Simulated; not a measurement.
# How many bands does the GW gap of Sr2TaGaO6 (I4/m) need?, part 2 of 2

Wanted: a G0W0 gap for Sr2TaGaO6 (I4/m) that is converged in bands and cutoff, or an estimate of the limit.

G0W0 on LDA, plane waves, PAW. Known limits of the many-body steps: not at the basis limit; no spin-orbit coupling.

So far. Step 4 (1236 empty bands, screening to 270 eV): Against the run with 4×4×4 mesh, 729 empty bands, screening to 190 eV, hard PAW files, the gap moves by +0.07 eV.

### Step 5. 2063 empty bands, screening to 380 eV

input.yaml

```yaml
crystal:
  lattice:
    - [-2.787695, 2.787695, 3.94745]
    - [2.787695, -2.787695, 3.94745]
    - [2.787695, 2.787695, -3.94745]
  atoms:
    - { symbol: Sr, position: [0.75, 0.25, 0.5] }
    - { symbol: Sr, position: [0.25, 0.75, 0.5] }
    - { symbol: Ta, position: [0.5, 0.5, 0.0] }
    - { symbol: Ga, position: [0.0, 0.0, 0.0] }
    - { symbol: O, position: [0.2499, 0.2499, 0.0] }
    - { symbol: O, position: [0.7501, 0.7501, 0.0] }
    - { symbol: O, position: [0.2327, 0.2671, 0.4998] }
    - { symbol: O, position: [0.2671, 0.7673, 0.0344] }
    - { symbol: O, position: [0.7673, 0.7329, 0.5002] }
    - { symbol: O, position: [0.7329, 0.2327, 0.9656] }
kpoints:
  mp_grid: { grid: [4, 4, 4] }
hamiltonian:
  xc: lda
  pseudopotentials: { kind: paw, source: dft }
scf:
  occupations: { method: fixed }
gw:
  n_empty_bands: 2063
  ecut_chi: 380
  qp_bands: [v3, c3]
  qp_kpoints: band_edges
  screening: { model: contour_deformation }
```

Run with:

```console
$ dft run input.yaml --threads 4 --pin off --max-ram 138240MiB --backend cuda --events-out ev --progress --plain --runs-dir out --devices 1 --max-vram 26GiB
```

Numbers of over 12 decimals in the logs are rounded to 6 here.

What it wrote:

```text
GPUs: using 1 of 1 available (devices: 1).
[...]
GPU FFT provider: cuFFT
GPU libraries: cuBLAS 13.8.2, cuFFT 12.4.0, cuSOLVER 12.3.4
Crystal: 10 atoms, lattice volume = 122.706 Å³
Basis set: ecut = 1020 eV, 9185 PW (Γ)
Bands: 63, of which v1, the nominal top of the filled ones, is band 52 counted from 1 (51 counted from 0)
Symmetry: 8 space group operations
[...]
k-points: 14 of 64
[...]
1    51      9.9971   -25.6994     4.0254   -20.6097  0.7488     8.9168     8.9328  root
[...]
13    52     10.4467   -25.9264     3.9884   -20.8883  0.7489     9.3824     9.3971  root
    13    53     14.7122   -13.2561    -5.1750   -19.4080  0.7992    15.6989    15.6891  root
    13    54     15.6844   -14.6029    -4.9946   -20.7050  0.8116    16.8021    16.7919  root
    13    55     15.7422   -15.4803    -5.2192   -21.6737  0.7739    16.7281    16.7164  root
[key lines of the parts left out:]
SCF converged after 10 iterations
Free energy (F): -35103.947592 eV
Fermi energy:    10.537762 eV
```

It took 8.5 min on 1 × NVIDIA H100 80GB HBM3 (shared by 3 runs) with 4 threads of AMD EPYC 7R13 (Zen 3), shared host; peak memory 15 GiB.

This step gave:

- bands summed: 2115
- RPA ε∞ on this mesh (eigenvalues): 4.424, 4.424, 4.440
- plane waves in the screening matrix: 2085
- G0W0 gap on the mesh: 5.977 eV
- k of the valence top: 0, 0, 0
- k of the conduction bottom: 0, 0, 0
- starting gap on the mesh: 3.978 eV
- least direct G0W0 gap on the computed points: 5.977 eV

Against the run with 4×4×4 mesh, 1236 empty bands, screening to 270 eV, hard PAW files, the gap moves by +0.05 eV.

### Step 6. Changing the k mesh: 6×6×6 mesh, 321 empty bands, screening to 110 eV, hard PAW files

Only the mesh changes. It samples the long-range screening, which converges on its own terms. Bands and cutoff differ from the step before, so it is read against an earlier run that matches them.

input.yaml: that of step 5 with these lines changed.

```diff
@@ -17,3 +17,3 @@
 kpoints:
-  mp_grid: { grid: [4, 4, 4] }
+  mp_grid: { grid: [6, 6, 6] }
 hamiltonian:
@@ -24,4 +24,4 @@
 gw:
-  n_empty_bands: 2063
-  ecut_chi: 380
+  n_empty_bands: 321
+  ecut_chi: 110.0
   qp_bands: [v3, c3]
```

What it wrote:

```text
GPUs: using 1 of 1 available (devices: 1).
[...]
GPU FFT provider: cuFFT
GPU libraries: cuBLAS 13.8.2, cuFFT 12.4.0, cuSOLVER 12.3.4
Crystal: 10 atoms, lattice volume = 122.706 Å³
Basis set: ecut = 1020 eV, 9185 PW (Γ)
Bands: 63, of which v1, the nominal top of the filled ones, is band 52 counted from 1 (51 counted from 0)
Symmetry: 8 space group operations
[...]
k-points: 36 of 216
[...]
1    51     10.2511   -25.7304     4.5904   -20.6789  0.7569     9.7873     9.7900  root
[...]
35    52     10.4463   -25.9200     4.5896   -20.8884  0.7572    10.0019    10.0043  root
    35    53     14.7124   -13.2686    -4.7721   -19.4079  0.8028    16.0999    16.0797  root
    35    54     15.6845   -14.6213    -4.4599   -20.7049  0.8164    17.3312    17.3081  root
    35    55     15.7423   -15.4828    -4.6969   -21.6736  0.7791    17.2656    17.2361  root
[key lines of the parts left out:]
SCF converged after 10 iterations
Free energy (F): -35103.948784 eV
Fermi energy:    10.537324 eV
```

The job ended after 7.2 min (1 × NVIDIA H100 80GB HBM3 (shared by 3 runs) with 4 threads; peak memory 4.2 GiB).

Numbers from this step:

```
bands summed                                 : 373
RPA ε∞ on this mesh (eigenvalues)            : 4.425, 4.425, 4.441
plane waves in the screening matrix          : 331
G0W0 gap on the mesh                         : 5.751 eV
k of the valence top                         : 0, 0, 0
k of the conduction bottom                   : 0, 0, 0
starting gap on the mesh                     : 3.978 eV
least direct G0W0 gap on the computed points : 5.751 eV
```

Against the run with 4×4×4 mesh, 321 empty bands, screening to 110 eV, hard PAW files, the gap moves by −0.001 eV.

### Step 7. Convergence and cost

Times are wall times on 1 × NVIDIA H100 80GB HBM3 (shared by 3 runs) with 4 threads of AMD EPYC 7R13 (Zen 3), shared host, good to a factor of about two.

```
 mesh     files            frequency  bands summed  cutoff (eV)  start (eV)  G0W0 (eV)     time  host memory (GiB)
4×4×4  hard PAW  contour deformation           373          110       3.978      5.751     53 s                2.4
4×4×4  hard PAW  contour deformation           781          190       3.978      5.855     84 s                4.2
4×4×4  hard PAW  contour deformation          1288          270       3.978      5.924  3.2 min                7.6
4×4×4  hard PAW  contour deformation          2115          380       3.978      5.977  8.5 min                 15
6×6×6  hard PAW  contour deformation           373          110       3.978      5.751  7.2 min                4.2
```

How the two edges are built up, in eV (the quasiparticle level is the starting level plus Σx plus Σc less Vxc):

```
       run               edge  start      Σx     Σc     Vxc     Z     QP
 373 bands        valence top  10.54  -26.08   4.61  -21.03  0.76  10.10
 373 bands  conduction bottom  14.52  -13.09  -4.48  -18.91  0.81  15.86
 781 bands        valence top  10.54  -26.08   4.30  -21.03  0.75   9.79
 781 bands  conduction bottom  14.52  -13.09  -4.68  -18.91  0.80  15.65
1288 bands        valence top  10.54  -26.08   4.12  -21.03  0.75   9.62
1288 bands  conduction bottom  14.52  -13.09  -4.79  -18.91  0.80  15.54
2115 bands        valence top  10.54  -26.08   3.99  -21.03  0.75   9.49
2115 bands  conduction bottom  14.52  -13.09  -4.87  -18.91  0.80  15.46
```

### Step 8. Summary of results

```
373 bands, 110 eV                   : 5.751 eV
781 bands, 190 eV                   : 5.855 eV
1288 bands, 270 eV                  : 5.924 eV
2115 bands, 380 eV                  : 5.977 eV
estimated limit in bands and cutoff : 6.06 eV
mesh and start                      : 4×4×4, LDA
```

What this shows: A line in one over the bands through the two highest rungs gives 6.06 eV, +0.08 eV from the top rung; the pair below gives 6.03 eV, in fair agreement. The rungs stand 0.31 eV (373 bands), 0.21 eV (781 bands), 0.14 eV (1288 bands) and 0.08 eV (2115 bands) from it. From 373 to 2115 bands the gap moves by +0.23 eV while the time grows 9.7-fold. Σc changes by −0.62 eV at the valence top and −0.39 eV at the conduction bottom, so the levels themselves move more than the gap between them. On the 6×6×6 mesh in place of 4×4×4 the gap differs by −0.001 eV, of which +0.001 eV is already in the start. The cheapest rung within 0.1 eV of this estimate is that with 2115 bands (8.5 min). Gaps are over the mesh's points; an edge off the mesh would be missed. The many-body steps are scalar-relativistic: spin-orbit coupling is not in them.

[Paths, hosts, dates, memory and timing lines, banners, echoed tables and standing remarks are left out of the program output.]

[Logs are printed without paths, hosts, clocks, repeated set-up lines and the standing remarks that a program may print on its own settings, such as how far it seeks lower states.]

[Runs of the session that timed out or met a known fault of the program may be left out.]

[Cells called generated may have been cut or substituted from an entry of the Crystallography Open Database or the Materials Project.]

[Hosts, paths, dates, database ids (printed as entryN), source tags and the programs' standing remarks are cut or masked in the printed files.]
